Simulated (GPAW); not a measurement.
Computed results, one entry a study.

```xyz
2
Lattice="1.917 1.107 3.069 -1.917 1.107 3.069 0.000 -2.214 3.069" Properties=species:S:1:pos:R:3 pbc="T T T" subject="CuCl (R3m): G0W0 with GPAW, start to end" method="DFT, LDA, plane waves, PAW (and 1 further level or step)" program="GPAW 26.7.0" settings_of_one_run="cutoff 600 eV, GPAW PAW setups 1.2.1 data release, 4×4×4 k-mesh, nbands 260" cost="4 runs, 57 s in all on 4 MPI ranks of Arm Neoverse V2, shared host (the runs of this entry)" notes="The cell and positions are those that the Materials Project relaxed with its own functionals (PBE, PBE+U or r2SCAN), kept fixed. This is not the form that CuCl usually takes at ambient conditions. Limits: no spin polarisation. Bands and cutoff are finite, so the gap is not at the basis limit. The miss can reach some tenths of an eV and take either sign; the mesh is an error of its own. The 4×4×4 mesh is coarse for this cell, which bears on the long-range parts of exchange and screening." lda_gap="0.41 eV, direct" g0w0_gap_on_the_mesh="1.51 eV" gw_settings="4×4×4 mesh, 116 bands, screening to 120 eV, Godby-Needs plasmon pole" known_limits="not at the basis limit; d shell near the gap, gap tends to lie low; coarse k mesh"
Cu    0.000    0.000    9.089
Cl    0.000    0.000    2.262
```

[Paths, hosts, dates, memory and timing lines, banners, echoed tables and standing remarks are left out of the program output.]

[Logs are printed without paths, hosts, clocks, repeated set-up lines and the standing remarks that a program may print on its own settings, such as how far it seeks lower states.]

[Runs of the session that timed out or met a known fault of the program may be left out.]

[Hosts, paths, dates, database ids (printed as entryN), source tags and the programs' standing remarks are cut or masked in the printed files.]
